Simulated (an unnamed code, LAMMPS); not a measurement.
## How settings change the result for liquid (K,Li)2CO3 at 900 K (96 atoms)

Aim: see how far forces, energy, pressure and gap of liquid (K,Li)2CO3 at 900 K (96 atoms) move when the settings change, and what each change costs. A setting counts as converged where the r.m.s. difference of forces stays under 1 % of the r.m.s. force.

Main program and level: unnamed code; Kohn-Sham DFT, PBE, PAW (set soft_2), plane waves.

## Step 1: The starting structure

The cell holds 96 atoms: 16 C, 48 O, 12 K and 20 Li. Its edges and angles: a = 11.031 Å, b = 11.031 Å, c = 11.031 Å, α = 90.0°, β = 90.0°, γ = 90.0°. 12 K+, 20 Li+, 16 CO3 2- placed at random, at 1.94 g/cm³; overlaps pushed apart, then 10 ps at 1300 K with harmonic planar carbonate ions with charges +1 on C and -1 on O; Joung-Cheatham ions (J. Phys. Chem. B 112, 9020 (2008)); charges of ions scaled by 0.8. Snapshot after 20 ps at 900 K and fixed volume.

Limits known from the start: The network of bonds at the start is that of the classical potential that made the cell, and needn't be the one that DFT or experiment would give. Only the Γ point is sampled, in a cell whose shortest periodic width is 11 Å.

## Step 2: How the cell was made

A classical potential supplies the starting structure, since it reaches far longer times than DFT.

This step: classical MD, harmonic planar carbonate ions with charges +1 on C and -1 on O; Joung-Cheatham ions (J. Phys. Chem. B 112, 9020 (2008)); charges of ions scaled by 0.8 (LAMMPS 22 Jul 2025 - Update 4).

in.lmp reads:

```
# liquid (K,Li)2CO3
units real
atom_style full
boundary p p p
bond_style harmonic
angle_style harmonic
dihedral_style opls
improper_style harmonic
special_bonds lj 0 0 0.5 coul 0 0 0.75
read_data data.lmp
neigh_modify delay 0 every 1 check yes one 4000
comm_modify cutoff 12.0
timestep 0.5
thermo_style custom step time temp pe press density
thermo_modify norm yes
# push overlapping molecules apart
pair_style soft 2.6
pair_coeff * * 0.0
variable a equal ramp(1,60)
fix ad all adapt 1 pair soft a * * v_a
velocity all create 1300 758277 mom yes dist gaussian
fix lim all nve/limit 0.03
fix lan all langevin 1300 1300 50 758278 zero yes
thermo 1000
run 3000 post no
unfix ad
pair_style lj/cut/coul/long 9.0
pair_modify mix arithmetic tail yes
pair_coeff 1 1 0.0860 3.4000   # C
pair_coeff 2 2 0.1553 3.1660   # O
pair_coeff 3 3 0.4297 2.8384   # K
pair_coeff 4 4 0.3367 1.4094   # Li
kspace_style pppm 1.0e-4
thermo 100
# [... 16 lines left out ...]
compute msd all msd com yes
thermo 5000
fix md all nvt temp 900 900 100
run 20000 post no
print "== T900: mean square displacement over the hold $(c_msd[4]:%.2f) A^2"
unfix md
uncompute msd
write_dump all custom T900.dump id type xs ys zs modify sort id
```

Launch:

```sh
lmp -in in.lmp -log none -nocite
```

Numbers of over 12 decimals in the logs are rounded to 6 here.

The log of the run:

```text
LAMMPS (22 Jul 2025 - Update 4)
Reading data file ...
  orthogonal box = (0 0 0) to (11.03082 11.03082 11.03082)
  96 atoms
  orthogonal box = (0 0 0) to (11.03082 11.03082 11.03082)
  48 bonds
  48 angles
  16 impropers
   Step          Time           Temp          PotEng         Press         Density
         0   0              1300           0.11261519     14362.476      1.9399991
      1000   500            1174.8495      3.1683514      30878.794      1.9399991
      2000   1000           1557.3853      2.4835484      64367.914      1.9399991
      3000   1500           1339.2473      2.3863505      55680.804      1.9399991
[... 28 lines left out ...]
   Step          Time           Temp          PotEng         Press         Density
[... 4 lines left out ...]
   Step          Time           Temp          PotEng         Press         Density
[... 2 lines left out ...]
     25000   24000          875.85044     -55.655208      15095.342      1.9399991
     30000   29000          954.50509     -55.789951      17822.251      1.9399991
     35000   34000          933.88831     -55.943027      8356.0151      1.9399991
     37000   36000          969.01362     -56.398167      7916.4169      1.9399991
== T900: mean square displacement over the hold 13.62 A^2
```

The input also reads data.lmp (atoms, bonds and types; not printed here).

## Step 3: Plane-wave single point

The first run fixes the reference, at a cutoff of 420 eV.

input.yaml reads:

```yaml
crystal:
  lattice:
    - [11.03082, 0.0, 0.0]
    - [0.0, 11.03082, 0.0]
    - [0.0, 0.0, 11.03082]
  atoms:
    - { symbol: C, position: [0.61675, 0.63059, 0.62191] }
    - { symbol: O, position: [0.66389, 0.53052, 0.61129] }
    - { symbol: O, position: [0.55863, 0.65839, 0.52445] }
    - { symbol: O, position: [0.64813, 0.69836, 0.70633] }
    - { symbol: C, position: [0.5764, 0.16003, 0.22386] }
    - { symbol: O, position: [0.69054, 0.17775, 0.212] }
    - { symbol: O, position: [0.50008, 0.22794, 0.18016] }
    - { symbol: O, position: [0.55788, 0.07411, 0.29053] }
    - { symbol: C, position: [0.45061, 0.4563, 0.83881] }
    - { symbol: O, position: [0.56772, 0.4282, 0.84699] }
    - { symbol: O, position: [0.38983, 0.39007, 0.77386] }
    - { symbol: O, position: [0.39778, 0.52728, 0.90737] }
    - { symbol: C, position: [0.83282, 0.29481, 0.80581] }
    - { symbol: O, position: [0.79784, 0.214, 0.88892] }
    - { symbol: O, position: [0.84347, 0.40617, 0.82305] }
    - { symbol: O, position: [0.82515, 0.26166, 0.69236] }
    - { symbol: C, position: [0.95136, 0.578, 0.11166] }
    - { symbol: O, position: [0.89735, 0.48305, 0.08795] }
    - { symbol: O, position: [0.90247, 0.67752, 0.16589] }
    - { symbol: O, position: [0.06228, 0.56747, 0.10028] }
    - { symbol: C, position: [0.12552, 0.2515, 0.64187] }
    - { symbol: O, position: [0.08062, 0.18798, 0.56479] }
    - { symbol: O, position: [0.14436, 0.3552, 0.62501] }
    - { symbol: O, position: [0.16862, 0.19947, 0.73143] }
    - { symbol: C, position: [0.94925, 0.70326, 0.82066] }
    - { symbol: O, position: [0.84488, 0.71072, 0.86533] }
    - { symbol: O, position: [0.01489, 0.60789, 0.82428] }
    - { symbol: O, position: [0.99655, 0.79847, 0.77443] }
    - { symbol: C, position: [0.84123, 0.38855, 0.39293] }
    - { symbol: O, position: [0.73665, 0.41595, 0.34306] }
    - { symbol: O, position: [0.90018, 0.47038, 0.44279] }
    - { symbol: O, position: [0.88177, 0.28841, 0.39657] }
    - { symbol: C, position: [0.53791, 0.20149, 0.55448] }
    - { symbol: O, position: [0.57535, 0.13811, 0.63465] }
    - { symbol: O, position: [0.42905, 0.19448, 0.53461] }
    - { symbol: O, position: [0.59683, 0.299, 0.52679] }
    - { symbol: C, position: [0.55654, 0.71857, 0.22418] }
    - { symbol: O, position: [0.50829, 0.62296, 0.24456] }
    - { symbol: O, position: [0.62519, 0.71452, 0.13135] }
    - { symbol: O, position: [0.54613, 0.8167, 0.28229] }
    - { symbol: C, position: [0.14292, 0.26567, 0.03324] }
    - { symbol: O, position: [0.1218, 0.27515, 0.15081] }
    - { symbol: O, position: [0.08917, 0.32049, 0.94737] }
    - { symbol: O, position: [0.24522, 0.23107, 0.00307] }
    - { symbol: C, position: [0.25307, 0.51599, 0.40633] }
    - { symbol: O, position: [0.16868, 0.44202, 0.38383] }
    - { symbol: O, position: [0.35051, 0.46796, 0.45247] }
    - { symbol: O, position: [0.2493, 0.61086, 0.35602] }
    - { symbol: C, position: [0.67258, 0.9612, 0.94403] }
    - { symbol: O, position: [0.76512, 0.9393, 0.01585] }
    - { symbol: O, position: [0.69322, 0.9575, 0.83663] }
    - { symbol: O, position: [0.58366, 0.02001, 0.98208] }
    - { symbol: C, position: [0.85856, 0.93312, 0.51673] }
    - { symbol: O, position: [0.91051, 0.99523, 0.4415] }
    - { symbol: O, position: [0.80519, 0.97955, 0.61014] }
    - { symbol: O, position: [0.89238, 0.82354, 0.52513] }
    - { symbol: C, position: [0.30761, 0.91786, 0.54638] }
    - { symbol: O, position: [0.28601, 0.88044, 0.65044] }
    - { symbol: O, position: [0.24152, 0.99284, 0.50741] }
    - { symbol: O, position: [0.34954, 0.85646, 0.45488] }
    - { symbol: C, position: [0.25159, 0.97518, 0.08452] }
    - { symbol: O, position: [0.3474, 0.97035, 0.15274] }
    - { symbol: O, position: [0.26873, 0.97053, 0.96944] }
    - { symbol: O, position: [0.14751, 0.98045, 0.1448] }
    - { symbol: K, position: [0.65916, 0.42667, 0.09849] }
    - { symbol: K, position: [0.0419, 0.0757, 0.88574] }
    - { symbol: K, position: [0.5531, 0.90355, 0.60031] }
    - { symbol: K, position: [0.36421, 0.07122, 0.79662] }
    - { symbol: K, position: [0.75398, 0.6519, 0.37938] }
    - { symbol: K, position: [0.49181, 0.752, 0.93744] }
    - { symbol: K, position: [0.16048, 0.67748, 0.61878] }
    - { symbol: K, position: [0.96813, 0.09309, 0.22692] }
    - { symbol: K, position: [0.3235, 0.45034, 0.11179] }
    - { symbol: K, position: [0.27824, 0.23549, 0.3424] }
    - { symbol: K, position: [0.1102, 0.79972, 0.34687] }
    - { symbol: K, position: [0.10799, 0.79119, 0.99492] }
    - { symbol: Li, position: [0.84514, 0.4755, 0.61442] }
    - { symbol: Li, position: [0.06445, 0.95256, 0.56525] }
    [... 12 atom lines left out ...]
    - { symbol: Li, position: [0.80846, 0.75808, 0.03797] }
    - { symbol: Li, position: [0.91105, 0.1483, 0.5676] }
    - { symbol: Li, position: [0.65918, 0.26657, 0.37394] }
    - { symbol: Li, position: [0.59345, 0.96107, 0.17006] }
    - { symbol: Li, position: [0.70382, 0.52792, 0.78071] }
    - { symbol: Li, position: [0.54277, 0.47428, 0.46535] }
kpoints:
  mp_grid: { grid: [1, 1, 1] }
hamiltonian:
  xc: pbe
scf:
  occupations: { method: fixed }
output:
  forces: true
  stress: true
  populations: true
  dos:
    method: { smearing: { sigma: 0.1 } }
    de: 0.1
    projected: { site_lists: { C: [C], K: [K], Li: [Li], O: [O] } }
  eigenvalues: true
  write_density: true
  write_potential: true
  volumetric_format: npy
```

Launch:

```sh
dft run input.yaml --threads 4 --pin off --max-ram 8192MiB --backend cpu --events-out ev --progress --plain --runs-dir out
```

The log of the run:

```text
Engine: dft, aarch64-unknown-linux-gnu
Pseudopotentials: kind: paw
Pseudopotential: C, paw, valence charge 4, recommended cutoff 420 eV (normal), C.paw
Pseudopotential: O, paw, valence charge 6, recommended cutoff 420 eV (normal), O.paw
Pseudopotential: K, paw, valence charge 9, recommended cutoff 420 eV (normal), K.paw
Pseudopotential: Li, paw, valence charge 3, recommended cutoff 420 eV (normal), Li.paw
[... 5 lines on functional and potentials left out ...]
Crystal: 96 atoms, lattice volume = 1342.219 Å³
Basis set: ecut = 420 eV, 26145 PW (Γ), exchange–correlation on 150×150×150 points (8 copies of the dense FFT grid, shifted against one another)
Bands: 356, of which v1, the nominal top of the filled ones, is band 260 counted from 1 (259 counted from 0)
Symmetry: 1 space group operations
Space group: P1 (ITA 1), of the structure as read, at distance tolerance 1.1e-4 Å
k-points: 1
[... 9 lines on functional and potentials left out ...]
Initial density: superposition of atomic densities (neutral atoms: chi_scale 0, normalization atom), corrected by the library's trained network
Initial wavefunctions: pseudopotential atomic-orbital guess
Functional: x = pbe(κ = 0.804, μ = 0.219515), c = pbe(β = 0.066725)
SCF iter   1: F=—  HF=-53836.178618 eV  |F-HF|=—  |Δ(HF+E_count)|=         —  Δρ=2.73e-3  dr2=1.34e-1  ethr=1.77e-3  ⟨swp⟩=5.0  Hψ=1245  notcnv=0  defer=94
preconditioner: auto → Resta (q_TF=auto, 2.329 Å⁻¹)  ε∞=2.9  [insulator: Δε(μ)=2.789 eV  Ē_g=15.799 eV  n_scr=256 (ndim 8)  ℏωp=21.6 eV  f_vac=0.189  ε∞_Penn≈2.9]
SCF iter   2: F=—  HF=-53836.164735 eV  |F-HF|=—  |Δ(HF+E_count)|=   1.39e-2  Δρ=1.33e-3  dr2=2.77e-2  ethr=2.58e-5  ⟨swp⟩=3.0  Hψ=636  notcnv=0  defer=94
SCF iter   3: F=—  HF=-53836.171273 eV  |F-HF|=—  |Δ(HF+E_count)|=   6.54e-3  Δρ=5.84e-4  dr2=8.99e-3  ethr=5.32e-6  ⟨swp⟩=3.0  Hψ=490  notcnv=0  defer=94
SCF iter   4: F=—  HF=-53836.172133 eV  |F-HF|=—  |Δ(HF+E_count)|=   8.60e-4  Δρ=2.59e-4  dr2=1.21e-3  ethr=1.73e-6  ⟨swp⟩=3.0  Hψ=457  notcnv=0  defer=94
SCF iter   5: F=—  HF=-53836.172125 eV  |F-HF|=—  |Δ(HF+E_count)|=   7.58e-6  Δρ=1.33e-4  dr2=2.09e-4  ethr=2.32e-7  ⟨swp⟩=2.0  Hψ=487  notcnv=0  defer=94
SCF iter   6: F=—  HF=-53836.172171 eV  |F-HF|=—  |Δ(HF+E_count)|=   4.55e-5  Δρ=4.61e-5  dr2=2.46e-5  ethr=4.02e-8  ⟨swp⟩=2.0  Hψ=490  notcnv=0  defer=94
SCF iter   7: F=—  HF=-53836.169815 eV  |F-HF|=—  |Δ(HF+E_count)|=   2.36e-3  Δρ=1.71e-5  dr2=3.50e-6  ethr=4.73e-9  ⟨swp⟩=2.0  Hψ=616  notcnv=0  defer=93
SCF iter   8: F=—  HF=-53836.169817 eV  |F-HF|=—  |Δ(HF+E_count)|=   1.08e-6  Δρ=8.02e-6  dr2=7.82e-7  ethr=6.74e-10  ⟨swp⟩=2.0  Hψ=489  notcnv=0  defer=94
SCF iter   9: F=-53836.169817 eV  HF=-53836.169817 eV  |F-HF|=4.66e-8  |Δ(HF+E_count)|=   3.55e-7  Δρ=2.22e-6  dr2=7.37e-8  ethr=1.92e-11  ⟨swp⟩=18.0  Hψ=3425  notcnv=0
SCF 1 converged in 9 iterations: F = -53836.169817 eV  dr2 = 7.37e-8
  greatest PAW one-centre occupation: 1.000 electrons in one spin orbital (limit 2), on the Li atom at site 92 (counted from 0), in its partial waves of l = 0
SCF converged after 9 iterations
Free energy (F): -53836.169817 eV
Harris-Foulkes:  -53836.169817 eV  (|F-HF|=4.66e-8)
Internal energy: -53836.169817 eV  (E = F + TS)
E sigma→0 (E₀):  -53836.169817 eV
Fermi energy:    3.227013 eV
--- Per-component energies (eV) ---
  E_band       = -5049.020845
  E_kinetic    = 13488.482436
  E_local      = -39435.987911  (includes V_loc(G=0)·N_el)
  E_nonlocal   = 2258.006231
  E_hartree    = 14424.884022
  E_xc         = -6164.043592
  E_vxc        = -7746.203531  (∫ρ·V_xc dr)
  E_paw        = -19012.628422  (= ΣΔE_a)
  E_vpaw       = -2463.209376  (= ΣTr[D̂ρ^β])
  E_aug_tail   = 0.120772  (compensation charges beyond the density's cutoff)
  E_ewald      = -19395.003352
  E_smearing   = -0.000000  (= −TS)
  E_closure    = 0.000000  (closes the sum)
  Σ components = -53836.169817   (vs F -53836.169817, Δ=0.00e0)
--- Forces (eV/Å), atoms counted from 1 ---
  atom   1  C     -0.42085554     2.15462890    -3.23257310
  atom   2  O      3.02761725    -6.27805359     0.89373157
  atom   3  O     -2.04995155     1.83147907    -0.39958015
  atom   4  O     -0.49783967     2.23158202     2.36812220
  atom   5  C      3.18587735     0.72187699    -0.19462705
  atom   6  O      3.06930297     1.65549857    -2.29534155
  atom   7  O     -3.67709348     2.57007522    -2.26266570
  atom   8  O     -3.49800728    -4.90471994     3.58533277
  atom   9  C      3.28509916    -0.96306849     1.98948373
  atom  10  O      0.36899634     1.14866978    -0.16338333
  atom  11  O     -2.91955129    -3.20549337    -4.51686871
  atom  12  O     -0.61851700     3.09312919     2.15791325
  atom  13  C     -2.64331099    -1.29633626    -0.66065684
  atom  14  O      1.14935220     0.33715828    -0.32367187
[...]
atom  95  Li     0.09237277     0.02153645     1.01100252
  atom  96  Li     0.11693005    -0.00227970     0.11278163
  max |Σ_I F_I| component: 1.01e-4 eV/Å
--- Stress (GPa, compression-positive) ---
        6.757929      -0.385109       0.905882
       -0.385107      10.579699      -1.110212
        0.905882      -1.110210       5.675441
  P = ⅓ Tr σ = 7.6710 GPa (76.710 kbar)
--- Band table (eV) ---
  k-point 0: bands = ["-43.5528", "-42.6002", "-42.5947", "-42.2587", [... 340 levels ...], "11.5510", "11.5673", "11.6282", "11.6980", "11.7277", "11.7487", "11.8355", "11.8669", "11.9150", "11.9381", "11.9765", "12.0178"]
--- Löwdin populations: 96 sites ---
  site symbol       q [e]
     0      C      3.3366
     1      O      6.6571
     2      O      6.6744
[...]
95     Li      2.2326
  spilling = 0.009392 (of n_electrons = 520.000000)
```

Run time: 23 s. Hardware: 4 threads of Arm Neoverse V1, shared host; peak memory 1.6 GiB.

Read from the output:

```yaml
free_energy: -53836.1698 eV
free_energy_per_atom: -560.7934 eV/atom
scf_cycles: 9
pressure: 7.671 GPa
r_m_s_force_component: 2.284 eV/Å
longest_force: 10.5 eV/Å
fermi_energy: 3.227 eV
spacing_of_highest_filled_and_lowest_empty_level: 2.582 eV
spilling_of_the_projection: 0.009392
```

The r.m.s. force component of 2.3 eV/Å and the pressure of 7.7 GPa set the scale for the differences below.

## Step 4: Support functions medium

The cell is solved in localised support functions. Besides, the program derives a nominal cutoff of 464 eV for this run, against the reference's 420.

This step: Kohn-Sham DFT, PBE, PAW (set soft_2), localised support functions (medium) (unnamed code).

input.yaml, the sections that differ from step 3:

```yaml
scf:
  occupations: { method: fixed }
  eigensolver: { kind: { support_functions: { accuracy: medium } } }
  max_iter: 150
output:
  forces: true
  stress: true
  populations: true
  dos:
    method: { smearing: { sigma: 0.08 } }
    de: 0.1
    projected: { site_lists: { C: [C], K: [K], Li: [Li], O: [O] } }
  eigenvalues: true
# crystal, kpoints, hamiltonian: as in step 3
```

The log of the run:

```text
Warning: scf.eigensolver.kind.support_functions: disabling space-group detection — the functions' gradient is summed over unrotated k-points, so no spatial operation reduces the k-mesh or symmetrises the density; time reversal is kept, so that k and −k are solved as one point where they differ and the mesh holds both, and exact exchange and, on two spinor components, a DFT+U term hold to it where the run has them: [...]
Warning: basis.ecutwfc = 464 eV, auto-derived: no grid that the accuracy of the support functions lays serves the files at the lower one that their records recommend; a deck with other species or settings can derive another value
settings of this run that can trade accuracy for cost: scf.eigensolver.kind.support_functions [...]
[...]
Crystal: 96 atoms, lattice volume = 1342.219 Å³
Basis set: ecut = 464 eV, 30551 PW (Γ), exchange–correlation on 180×180×180 points (8 copies of the dense FFT grid, shifted against one another)
Bands: 312, of which v1, the nominal top of the filled ones, is band 260 counted from 1 (259 counted from 0)
Symmetry: 1 space group operations
k-points: 1
[...]
SCF iter   1: F=—  HF=-53834.688843 eV  |F-HF|=—  |Δ(HF+E_count)|=         —  Δρ=8.14e-2  dr2=9.34e1  ethr=1.00e-1
[...]
SCF iter  14: F=—  HF=-53836.645077 eV  |F-HF|=—  |Δ(HF+E_count)|=   2.37e-3  Δρ=1.19e-5  dr2=2.19e-6  ethr=1.61e-9  κ⁻¹=2.8e-5(r=7)
SCF iter  15: F=-53836.645992 eV  HF=-53836.645992 eV  |F-HF|=2.32e-7  |Δ(HF+E_count)|=   9.15e-4  Δρ=5.95e-6  dr2=7.35e-7  ethr=4.21e-10
SCF 1 converged in 15 iterations: F = -53836.663426 eV  dr2 = 7.35e-7
[...]
output.dos: on the support functions the solved levels are converged up to 5.666 eV from the Fermi level, so that the curves end at 5.121 eV, below the run's highest bands: a larger scf.n_extra_bands or scf.max_iter (beside forces or a stress its default or more) can extend them
SCF converged after 15 iterations
Stability not checked: this state was not tested for a lower state beside it, because the mixer in use, unlike msr1, does not test its closes by its own steps (another_mixer; see scf.mixing.algorithm and scf.lower_state_search)
Free energy (F): -53836.663426 eV
[...]
Internal energy: -53836.663426 eV  (E = F + TS)
E sigma→0 (E₀):  -53836.663426 eV
Fermi energy:    3.226658 eV
[...]
Σ components = -53836.663426   (vs F -53836.663426, Δ=0.00e0)
--- Forces (eV/Å), atoms counted from 1 ---
  atom   1  C     -0.41496027     2.15039037    -3.23183185
  atom   2  O      3.02066061    -6.26265757     0.89505191
  atom   3  O     -2.04568539     1.82827514    -0.39347119
  atom   4  O     -0.50037078     2.22265509     2.35882546
[...]
atom  96  Li     0.11696823    -0.00237815     0.11315904
  max |Σ_I F_I| component: 3.15e-3 eV/Å
--- Stress (GPa, compression-positive) ---
        6.736895      -0.383472       0.904300
       -0.383470      10.547069      -1.107777
        0.904300      -1.107774       5.654395
  P = ⅓ Tr σ = 7.6461 GPa (76.461 kbar)
--- Band table (eV) ---
[...]
--- Löwdin populations: 96 sites ---
  site symbol       q [e]
     0      C      3.3369
     1      O      6.6567
     2      O      6.6741
[...]
95     Li      2.2327
  spilling = 0.009413 (of n_electrons = 520.000000)
[...]
```

Elapsed: 4.3 min, on 4 threads; peak memory 4.3 GiB.

The program notes that the band table was not solved further than the SCF left it and it switched symmetry off.

Keys that differ from the reference: support_functions.accuracy = "medium" and scf.max_iter = 150.

Forces differ from the reference by 6.1 meV/Å r.m.s., 0.27 % of their size, well within a tolerance of 1 %; the energy by -5.1 meV/atom and the pressure by -0.025 GPa. It took 4.3 min and 15 cycles; the reference's time can't be set against it, since the two runs asked for unlike analyses.

(Continued in part 2 of 2.)

[Logs are printed without paths, hosts, clocks, repeated set-up lines and the standing remarks that a program may print on its own settings, such as how far it seeks lower states.]

[Hosts, paths, dates, database ids (printed as entryN), source tags and the programs' standing remarks are cut or masked in the printed files.]
